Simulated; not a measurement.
## ZnAs2 (P2_1/c): converging the G0W0 gap

How do accuracy and time trade against each other in G0W0 on ZnAs2 (P2_1/c)?

Method: G0W0 on r2SCAN, plane waves, PAW.

Report form: the programs' logs are mostly left out.

## Step 1: Starting point

It takes space group P2_1/c (No. 14, monoclinic). Conventional cell: a = 9.287 Å, b = 7.691 Å, c = 8.010 Å, α = 90.00°, β = 102.28°, γ = 90.00°. Nearest to Zn lie 4 As at 2.46 to 2.53 Å. Zn has 4 As at 2.42 to 2.50 Å nearest. As has 2 As at 2.41 to 2.42 Å and 2 Zn at 2.45 to 2.50 Å nearest. As has 2 As at 2.42 to 2.45 Å and 2 Zn at 2.46 to 2.51 Å nearest. Nearest to As lie 2 As at 2.41 Å and 2 Zn at 2.42 to 2.43 Å. Nearest to As lie 2 As at 2.41 to 2.45 Å and 2 Zn at 2.50 to 2.53 Å. Farther neighbours are not listed.

The cell and positions come from the Crystallography Open Database and are kept as given unless a step says otherwise.

## Step 2: 743 empty bands, screening to 70 eV

Now the one-shot GW correction: screening in the RPA, then the self-energy of the levels asked for. This step takes hard PAW files.

The input, input.yaml:

```yaml
crystal:
  lattice:
    - [9.287, 0.0, 0.0]
    - [0.0, 7.691, 0.0]
    - [-1.7036414537, 0.0, 7.8267302111]
  atoms:
    - { symbol: Zn, position: [0.3925, 0.0963, 0.2207] }
    - { symbol: Zn, position: [0.6075, 0.5963, 0.2793] }
    - { symbol: Zn, position: [0.6075, 0.9037, 0.7793] }
    - { symbol: Zn, position: [0.3925, 0.4037, 0.7207] }
    - { symbol: Zn, position: [0.0809, 0.7479, 0.3957] }
    - { symbol: Zn, position: [0.9191, 0.2479, 0.1043] }
    - { symbol: Zn, position: [0.9191, 0.2521, 0.6043] }
    - { symbol: Zn, position: [0.0809, 0.7521, 0.8957] }
    - { symbol: As, position: [0.2414, 0.4918, 0.4368] }
    - { symbol: As, position: [0.7586, 0.9918, 0.0632] }
    - { symbol: As, position: [0.7586, 0.5082, 0.5632] }
    - { symbol: As, position: [0.2414, 0.0082, 0.9368] }
    - { symbol: As, position: [0.3803, 0.4224, 0.2226] }
    - { symbol: As, position: [0.6197, 0.9224, 0.2774] }
    - { symbol: As, position: [0.6197, 0.5776, 0.7774] }
    - { symbol: As, position: [0.3803, 0.0776, 0.7226] }
    - { symbol: As, position: [0.0691, 0.2532, 0.3919] }
    - { symbol: As, position: [0.9309, 0.7532, 0.1081] }
    - { symbol: As, position: [0.9309, 0.7468, 0.6081] }
    - { symbol: As, position: [0.0691, 0.2468, 0.8919] }
    - { symbol: As, position: [0.2401, 0.013, 0.4345] }
    - { symbol: As, position: [0.7599, 0.513, 0.0655] }
    - { symbol: As, position: [0.7599, 0.987, 0.5655] }
    - { symbol: As, position: [0.2401, 0.487, 0.9345] }
kpoints:
  mp_grid: { grid: [2, 2, 2] }
hamiltonian:
  xc: r2scan
  pseudopotentials: { kind: paw, source: dft }
scf:
  occupations: { method: fixed }
gw:
  n_empty_bands: 743
  ecut_chi: 70.0
  qp_bands: [v4, c4]
  qp_kpoints: band_edges
  screening: { model: contour_deformation }
```

Run with:

```bash
$ dft run input.yaml --threads 32 --pin off --max-ram 129024MiB --backend cuda --events-out ev --progress --plain --runs-dir out --devices 1 --max-vram 157GiB  # rebuilt from the run's record
```

Elapsed: 33 s, on 1 × NVIDIA GB200 with 32 threads of Arm Neoverse V2, shared host; peak memory 9.9 GiB; 2.1 min of CPU time.

This step gave:

```yaml
bands_summed: 943
rpa_eps_infinity_on_this_mesh_eigenvalues: 12.86, 14.08, 35.44
plane_waves_in_the_screening_matrix: 763
q_points_in_the_mesh: 8
g0w0_gap_on_the_mesh: 0.8668 eV
k_of_the_valence_top: 0, 0, 0
k_of_the_conduction_bottom: 0, 0, 0
starting_gap_on_the_mesh: 0.4947 eV
z_at_the_valence_top: 0.7463
z_at_the_conduction_bottom: 0.7556
least_direct_g0w0_gap_on_the_computed_points: 0.8668 eV
```

The gap on the mesh goes from 0.49 eV to 0.87 eV, a correction of +0.37 eV. Between the two edge states, bare exchange in place of the xc potential would open the gap by 5.25 eV, and correlation takes back 4.87 eV.

## Step 3: 1464 empty bands, screening to 110 eV

Bands and screening cutoff are moved together, since each hides the error of the other.

Changes to input.yaml since step 2:

```diff
@@ -38,4 +38,4 @@
 gw:
-  n_empty_bands: 743
-  ecut_chi: 70.0
+  n_empty_bands: 1464
+  ecut_chi: 110.0
   qp_bands: [v4, c4]
```

Elapsed: 68 s, on 1 × NVIDIA GB200 with 32 threads; peak memory 15 GiB; 3.9 min of CPU time.

Numbers from this step:

| Quantity | Value |
| --- | --- |
| bands summed | 1664 |
| RPA ε∞ on this mesh (eigenvalues) | 12.85, 14.09, 35.43 |
| plane waves in the screening matrix | 1481 |
| q-points in the mesh | 8 |
| G0W0 gap on the mesh | 0.8885 eV |
| k of the valence top | 0, 0, 0 |
| k of the conduction bottom | 0, 0, 0 |
| starting gap on the mesh | 0.4947 eV |
| Z at the valence top | 0.7453 |
| Z at the conduction bottom | 0.7553 |
| least direct G0W0 gap on the computed points | 0.8885 eV |

Against the run with 2×2×2 mesh, 743 empty bands, screening to 70 eV, hard PAW files, the gap moves by +0.02 eV.

## Step 4: 2813 empty bands, screening to 170 eV

Changes to input.yaml since step 3:

```diff
@@ -38,4 +38,4 @@
 gw:
-  n_empty_bands: 1464
-  ecut_chi: 110.0
+  n_empty_bands: 2813
+  ecut_chi: 170.0
   qp_bands: [v4, c4]
```

It took 2.8 min on 1 × NVIDIA GB200 with 32 threads; peak memory 27 GiB.

This step gave:

```
bands summed                                 : 3013
RPA ε∞ on this mesh (eigenvalues)            : 12.86, 14.10, 35.45
plane waves in the screening matrix          : 2811
G0W0 gap on the mesh                         : 0.8782 eV
k of the valence top                         : 0, 0, 0
k of the conduction bottom                   : 0, 0, 0
starting gap on the mesh                     : 0.4947 eV
least direct G0W0 gap on the computed points : 0.8782 eV
```

Against the run with 2×2×2 mesh, 1464 empty bands, screening to 110 eV, hard PAW files, the gap moves by −0.010 eV.

## Step 5: 5321 empty bands, screening to 260 eV

Changes to input.yaml since step 4:

```diff
@@ -38,4 +38,4 @@
 gw:
-  n_empty_bands: 2813
-  ecut_chi: 170.0
+  n_empty_bands: 5321
+  ecut_chi: 260.0
   qp_bands: [v4, c4]
```

Run time: 11 min. Hardware: 1 × NVIDIA GB200 with 32 threads; peak memory 54 GiB; 18 min of CPU time.

This step gave:

| Property | Result |
| --- | --- |
| bands summed | 5521 |
| RPA ε∞ on this mesh (eigenvalues) | 12.86, 14.10, 35.46 |
| plane waves in the screening matrix | 5331 |
| G0W0 gap on the mesh | 0.8610 eV |
| k of the valence top | 0, 0, 0 |
| k of the conduction bottom | 0, 0, 0 |
| starting gap on the mesh | 0.4947 eV |
| least direct G0W0 gap on the computed points | 0.8610 eV |

Against the run with 2×2×2 mesh, 2813 empty bands, screening to 170 eV, hard PAW files, the gap moves by −0.017 eV.

## Step 6: Changing the k mesh: 2×4×4 mesh, 743 empty bands, screening to 70 eV, hard PAW files

A second mesh at equal bands and cutoff isolates the sampling error. Bands and cutoff differ from the step before, so it is read against an earlier run that matches them.

Changes to input.yaml since step 5:

```diff
@@ -31,3 +31,3 @@
 kpoints:
-  mp_grid: { grid: [2, 2, 2] }
+  mp_grid: { grid: [2, 4, 4] }
 hamiltonian:
@@ -38,4 +38,4 @@
 gw:
-  n_empty_bands: 5321
-  ecut_chi: 260.0
+  n_empty_bands: 743
+  ecut_chi: 70.0
   qp_bands: [v4, c4]
```

Elapsed: 2.7 min, on 1 × NVIDIA GB200 with 32 threads; peak memory 19 GiB; 7.7 min of CPU time.

Numbers from this step:

* bands summed: 943
* RPA ε∞ on this mesh (eigenvalues): 9.772, 10.65, 18.02
* plane waves in the screening matrix: 763
* G0W0 gap on the mesh: 0.9153 eV
* k of the valence top: 0, 0, 0
* k of the conduction bottom: 0, 0, 0
* starting gap on the mesh: 0.4962 eV
* least direct G0W0 gap on the computed points: 0.9153 eV

Against the run with 2×2×2 mesh, 743 empty bands, screening to 70 eV, hard PAW files, the gap moves by +0.05 eV.

## Step 7: The runs together

Times are wall times on 1 × NVIDIA GB200 with 32 threads of Arm Neoverse V2, shared host, good to a factor of about two.

| mesh | files | frequency | bands summed | cutoff (eV) | start (eV) | G0W0 (eV) | time | host memory (GiB) |
| --- | --- | --- | --- | --- | --- | --- | --- | --- |
| 2×2×2 | hard PAW | contour deformation | 943 | 70 | 0.495 | 0.867 | 33 s | 9.9 |
| 2×2×2 | hard PAW | contour deformation | 1664 | 110 | 0.495 | 0.889 | 68 s | 15 |
| 2×2×2 | hard PAW | contour deformation | 3013 | 170 | 0.495 | 0.878 | 2.8 min | 27 |
| 2×2×2 | hard PAW | contour deformation | 5521 | 260 | 0.495 | 0.861 | 11 min | 54 |
| 2×4×4 | hard PAW | contour deformation | 943 | 70 | 0.496 | 0.915 | 2.7 min | 19 |

How the two edges are built up, in eV (the quasiparticle level is the starting level plus Σx plus Σc less Vxc):

| run | edge | start | Σx | Σc | Vxc | Z | QP |
| --- | --- | --- | --- | --- | --- | --- | --- |
| 943 bands | valence top | 8.33 | -17.41 | 1.56 | -15.74 | 0.75 | 8.23 |
| 943 bands | conduction bottom | 8.82 | -9.70 | -3.31 | -13.29 | 0.76 | 9.09 |
| 1664 bands | valence top | 8.33 | -17.41 | 1.38 | -15.74 | 0.75 | 8.05 |
| 1664 bands | conduction bottom | 8.82 | -9.70 | -3.47 | -13.29 | 0.76 | 8.94 |
| 3013 bands | valence top | 8.33 | -17.41 | 1.28 | -15.74 | 0.75 | 7.94 |
| 3013 bands | conduction bottom | 8.82 | -9.70 | -3.59 | -13.29 | 0.76 | 8.82 |
| 5521 bands | valence top | 8.33 | -17.41 | 1.23 | -15.74 | 0.75 | 7.89 |
| 5521 bands | conduction bottom | 8.82 | -9.70 | -3.65 | -13.29 | 0.76 | 8.75 |

## Step 8: What came out

| Quantity | Value |
| --- | --- |
| 943 bands, 70 eV | 0.867 eV |
| 1664 bands, 110 eV | 0.889 eV |
| 3013 bands, 170 eV | 0.878 eV |
| 5521 bands, 260 eV | 0.861 eV |
| mesh and start | 2×2×2, r2SCAN |

From 943 to 5521 bands the gap moves by −0.01 eV while the time grows 19-fold. Σc changes by −0.33 eV at the valence top and −0.34 eV at the conduction bottom, so the levels themselves move more than the gap between them. On the 2×4×4 mesh in place of 2×2×2 the gap differs by +0.05 eV, of which +0.002 eV is already in the start. Gaps are over the mesh's points; an edge off the mesh would be missed. The 2×2×2 mesh is coarse for this cell (its supercell is 15 Å along the shortest edge). The RPA ε∞ on it, from the r2SCAN start, is 12.86, 14.10 and 35.46; such meshes misread the long-range screening, most where the gap is narrow. The many-body steps are scalar-relativistic: spin-orbit coupling is not in them. The program marks a band-edge row as in doubt, so the gap is less sure than its digits.

[Paths, hosts, dates, memory and timing lines, banners, echoed tables and standing remarks are left out of the program output.]

[Logs are printed without paths, hosts, clocks, repeated set-up lines and the standing remarks that a program may print on its own settings, such as how far it seeks lower states.]

[Runs of the session that timed out or met a known fault of the program may be left out.]

[Cells called generated may have been cut or substituted from an entry of the Crystallography Open Database or the Materials Project.]

[Hosts, paths, dates, database ids (printed as entryN), source tags and the programs' standing remarks are cut or masked in the printed files.]
